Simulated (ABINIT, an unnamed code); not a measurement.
**How the form of the self-energy moves the gap of CuCl (Nantokite)**

Aim: compare treatments of exchange, screening and correlation for the gap of CuCl (Nantokite).

Program: ABINIT 10.8.3. Level of theory: PBE and many-body steps on it, plane waves. Results are calculated unless marked as measured.

Report form: the programs' logs are mostly left out.

The database entry behind the starting cell differs from later determinations by our own check (0.1 to 0.3 % short, probably kX units), so it need not match the best structure at ambient conditions.

In doubt: a PseudoDojo file used here is known to give poor structures and forces, which bears on pressures, cells, forces and phonons.

## 1. Set-up

It takes space group F-43m (No. 216, cubic). Conventional cell: a = 5.406 Å, b = 5.406 Å, c = 5.406 Å, α = 90.00°, β = 90.00°, γ = 90.00°. Cu has 4 Cl at 2.34 Å nearest. Nearest to Cl lie 4 Cu at 2.34 Å. Farther neighbours and most contacts between anions are not listed.

The cell and positions come from the Crystallography Open Database and are kept as given unless a step says otherwise.

## 2. Empty states on the mesh, 6×6×6 mesh, 375 bands

This step: ABINIT 10.8.3; DFT, PBE, plane waves, norm-conserving pseudopotentials.

The sums over transitions need many empty states on a uniform mesh; this step solves for them.

Contents of run.abi:

```
acell 3*1.0 Angstrom
rprim 
  -0.000000000000 2.702850000000 2.702850000000
  2.702850000000 -0.000000000000 2.702850000000
  2.702850000000 2.702850000000 -0.000000000000
ntypat 2
znucl 29 17
natom 2
typat 1 2
xred 
  0.000000000000 0.000000000000 0.000000000000
  0.250000000000 0.250000000000 0.250000000000
pp_dirpath "pseudos"
pseudos "Cu.upf, Cl.upf"
ecut 42
ngkpt 6 6 6
nshiftk 1
shiftk 0 0 0
kptopt 1
chksymbreak 0
irdden 1
istwfk *1
nband 375
prtvol 0
optdriver 6
gwr_task "HDIAGO"
paral_kgb 0
occopt 1
indata_prefix "in"
outdata_prefix "out"
tmpdata_prefix "tmp"
```

The run is started by

```sh
$ OMP_NUM_THREADS=1 mpirun -n 8 abinit run.abi > log
```

The job ended after 71 s (8 MPI ranks of Arm Neoverse V1, shared host; peak memory 5.7 GiB).

Numbers from this step:

| Quantity | Value |
| --- | --- |
| gap | 0.5332 eV |
| k of the valence top | 0, 0, 0 |
| k of the conduction bottom | 0, 0, 0 |
| least direct gap | 0.5332 eV |
| k points computed | 16 |
| lowest point of the top converged band, above the valence top | 237.5417 eV |

On this mesh the gap is 0.533 eV.

The density comes from a self-consistent run that is not shown.

## 3. Screening, 6×6×6 mesh, 157 bands, screening to 212.2 eV

The RPA dielectric matrix is built and inverted for each q.

This step: RPA screening on PBE, plane waves, norm-conserving pseudopotentials.

run.abi: that of step 2 with these lines changed.

```diff
@@ -20,10 +20,11 @@
 chksymbreak 0
-irdden 1
 istwfk *1
-nband 375
-prtvol 0
-optdriver 6
-gwr_task "HDIAGO"
-paral_kgb 0
 occopt 1
+irdwfk 1
+optdriver 3
+nband 157
+ecuteps 7.8
+inclvkb 2
+awtr 1
+symchi 1
 indata_prefix "in"
```

Wall time 3.3 min (8 MPI ranks); peak memory 2.8 GiB.

This step gave:

```yaml
eps_infinity_with_local_fields_on_this_mesh_along_the_program_s_q_direction: 7.776
the_same_without_local_fields: 8.195
plasma_frequency: 30.13 eV
plane_waves_in_the_screening_matrix: 283
```

Local fields lower ε∞ by 5 %.

## 4. G0W0, Godby-Needs plasmon pole

The self-energy is evaluated for the states that the input lists, and the levels follow from it, in one-shot runs by the linearised quasiparticle equation.

This step: G0W0 on PBE, plane waves, norm-conserving pseudopotentials.

run.abi: that of step 3 with these lines changed.

```diff
@@ -23,8 +23,15 @@
 irdwfk 1
-optdriver 3
+optdriver 4
 nband 157
+gwcalctyp 0
+ecutsigx 42
+symsigma 1
+nkptgw 1
+kptgw 
+  0.0000000000 0.0000000000 0.0000000000
+bdgw 
+  11 17
 ecuteps 7.8
-inclvkb 2
-awtr 1
-symchi 1
+irdscr 1
+ppmodel 1
 indata_prefix "in"
```

It took 12 s on 8 MPI ranks; peak memory 2.3 GiB.

This step gave:

| Item | Value |
| --- | --- |
| G0W0 gap on the points computed | 1.192 eV |
| starting gap on the mesh | 0.5332 eV |
| k of the valence top | 0, 0, 0 |
| k of the conduction bottom | 0, 0, 0 |
| Z at the valence top | 0.747 |
| Z at the conduction bottom | 0.821 |
| least direct G0W0 gap on the computed points | 1.192 eV |

The gap on the mesh goes from 0.53 eV to 1.19 eV, a correction of +0.66 eV.

## 5. G0W0, Engel-Farid plasmon pole

run.abi: that of step 4 with these lines changed.

```diff
@@ -35,3 +35,3 @@
 irdscr 1
-ppmodel 1
+ppmodel 4
 indata_prefix "in"
```

Elapsed: 7.8 s, on 8 MPI ranks; peak memory 1.6 GiB; 62 s of CPU time.

Numbers from this step:

| Quantity | Value |
| --- | --- |
| G0W0 gap on the points computed | 1.057 eV |
| starting gap on the mesh | 0.5332 eV |
| k of the valence top | 0, 0, 0 |
| k of the conduction bottom | 0, 0, 0 |
| Z at the valence top | 0.769 |
| Z at the conduction bottom | 0.833 |
| least direct G0W0 gap on the computed points | 1.057 eV |

Against G0W0 in ABINIT (6×6×6 mesh, 157 bands, screening to 212.2 eV, Godby-Needs plasmon pole), the gap moves by −0.135 eV.

## 6. G0W0, Hybertsen-Louie plasmon pole

run.abi: that of step 5 with these lines changed.

```diff
@@ -35,3 +35,3 @@
 irdscr 1
-ppmodel 4
+ppmodel 2
 indata_prefix "in"
```

Run time: 12 s. Hardware: 8 MPI ranks; peak memory 2.1 GiB; 93 s of CPU time.

This step gave:

```
G0W0 gap on the points computed              : 1.264 eV
starting gap on the mesh                     : 0.5332 eV
k of the valence top                         : 0, 0, 0
k of the conduction bottom                   : 0, 0, 0
least direct G0W0 gap on the computed points : 1.264 eV
```

Against G0W0 in ABINIT (6×6×6 mesh, 157 bands, screening to 212.2 eV, Godby-Needs plasmon pole), the gap moves by +0.072 eV.

## 7. One-shot Hartree-Fock

This step: one-shot Hartree-Fock on PBE, plane waves, norm-conserving pseudopotentials.

run.abi: that of step 6 with these lines changed.

```diff
@@ -24,4 +24,4 @@
 optdriver 4
-nband 157
-gwcalctyp 0
+nband 17
+gwcalctyp 5
 ecutsigx 42
@@ -33,5 +33,4 @@
   11 17
-ecuteps 7.8
-irdscr 1
-ppmodel 2
+ixc_sigma 40
+fftgw 31
 indata_prefix "in"
```

Run time: 2.9 s. Hardware: 8 MPI ranks; peak memory 0.23 GiB.

This step gave:

```
quasiparticle gap on the points computed              : 11.69 eV
starting gap on the mesh                              : 0.5332 eV
k of the valence top                                  : 0, 0, 0
k of the conduction bottom                            : 0, 0, 0
least direct quasiparticle gap on the computed points : 11.69 eV
```

Against G0W0 in ABINIT (6×6×6 mesh, 157 bands, screening to 212.2 eV, Godby-Needs plasmon pole), the gap moves by +10.501 eV.

## 8. The runs together

Times are wall times on 8 MPI ranks of Arm Neoverse V1, shared host, good to a factor of about two. A run's time includes the screening step that it read.

| run | mesh | bands | screening cutoff (eV) | DFT gap (eV) | gap on the mesh (eV) | direct (eV) | ε∞ used | time |
| --- | --- | --- | --- | --- | --- | --- | --- | --- |
| G0W0, Godby-Needs plasmon pole | 6×6×6 | 157 | 212.2 | 0.533 | 1.192 | 1.192 | 7.78 | 3.5 min |
| G0W0, Engel-Farid plasmon pole | 6×6×6 | 157 | 212.2 | 0.533 | 1.057 | 1.057 | 7.78 | 3.4 min |
| G0W0, Hybertsen-Louie plasmon pole | 6×6×6 | 157 | 212.2 | 0.533 | 1.264 | 1.264 | 7.78 | 3.5 min |
| one-shot Hartree-Fock | 6×6×6 | - | - | 0.533 | 11.693 | 11.693 | - | 2.9 s |

## 9. What came out

| Quantity | Value |
| --- | --- |
| G0W0, Godby-Needs plasmon pole | 1.192 eV |
| G0W0, Engel-Farid plasmon pole | 1.057 eV |
| G0W0, Hybertsen-Louie plasmon pole | 1.264 eV |
| one-shot Hartree-Fock | 11.693 eV |
| known limits | not at the basis limit; d shell near the gap, gap tends to lie low; coarse k mesh |

**Reading.** G0W0, Engel-Farid plasmon pole: −0.135 eV against G0W0, Godby-Needs plasmon pole. G0W0, Hybertsen-Louie plasmon pole: +0.072 eV against G0W0, Godby-Needs plasmon pole. One-shot Hartree-Fock: +10.501 eV against G0W0, Godby-Needs plasmon pole. Bare exchange alone opens the gap to 11.69 eV; against G0W0, correlation takes back 10.50 eV. Bands and cutoff are finite, so the gap is not at the basis limit. The miss can reach some tenths of an eV and take either sign; the mesh is an error of its own. In the G0W0 runs levels were corrected at 1 k point alone, so a gap called «on the mesh» is the least over those, and an edge elsewhere would be missed. The 6×6×6 mesh is coarse for this cell, which bears on the long-range parts of exchange and screening. A d shell, filled or nearly so, lies near the gap. One-shot GW converges very slowly in bands there, not always from below, and on a semilocal start the gap tends to come out low; starts rich in exact exchange can overshoot instead.

[Paths, hosts, dates, memory and timing lines, banners, echoed tables and standing remarks are left out of the program output.]

[Logs are printed without paths, hosts, clocks, repeated set-up lines and the standing remarks that a program may print on its own settings, such as how far it seeks lower states.]

[Runs of the session that timed out or met a known fault of the program may be left out.]

[Hosts, paths, dates, database ids (printed as entryN), source tags and the programs' standing remarks are cut or masked in the printed files.]

[G0W0 gaps are taken among the corrected bands and points alone; a level outside them can change the order at an edge.]

[Where the unnamed code stands beside ABINIT at settings called matched, ABINIT's density can come from a denser mesh and the files from another edition; pairs whose starting gaps differed by over 0.03 eV were left out, so agreement reads better than it is.]
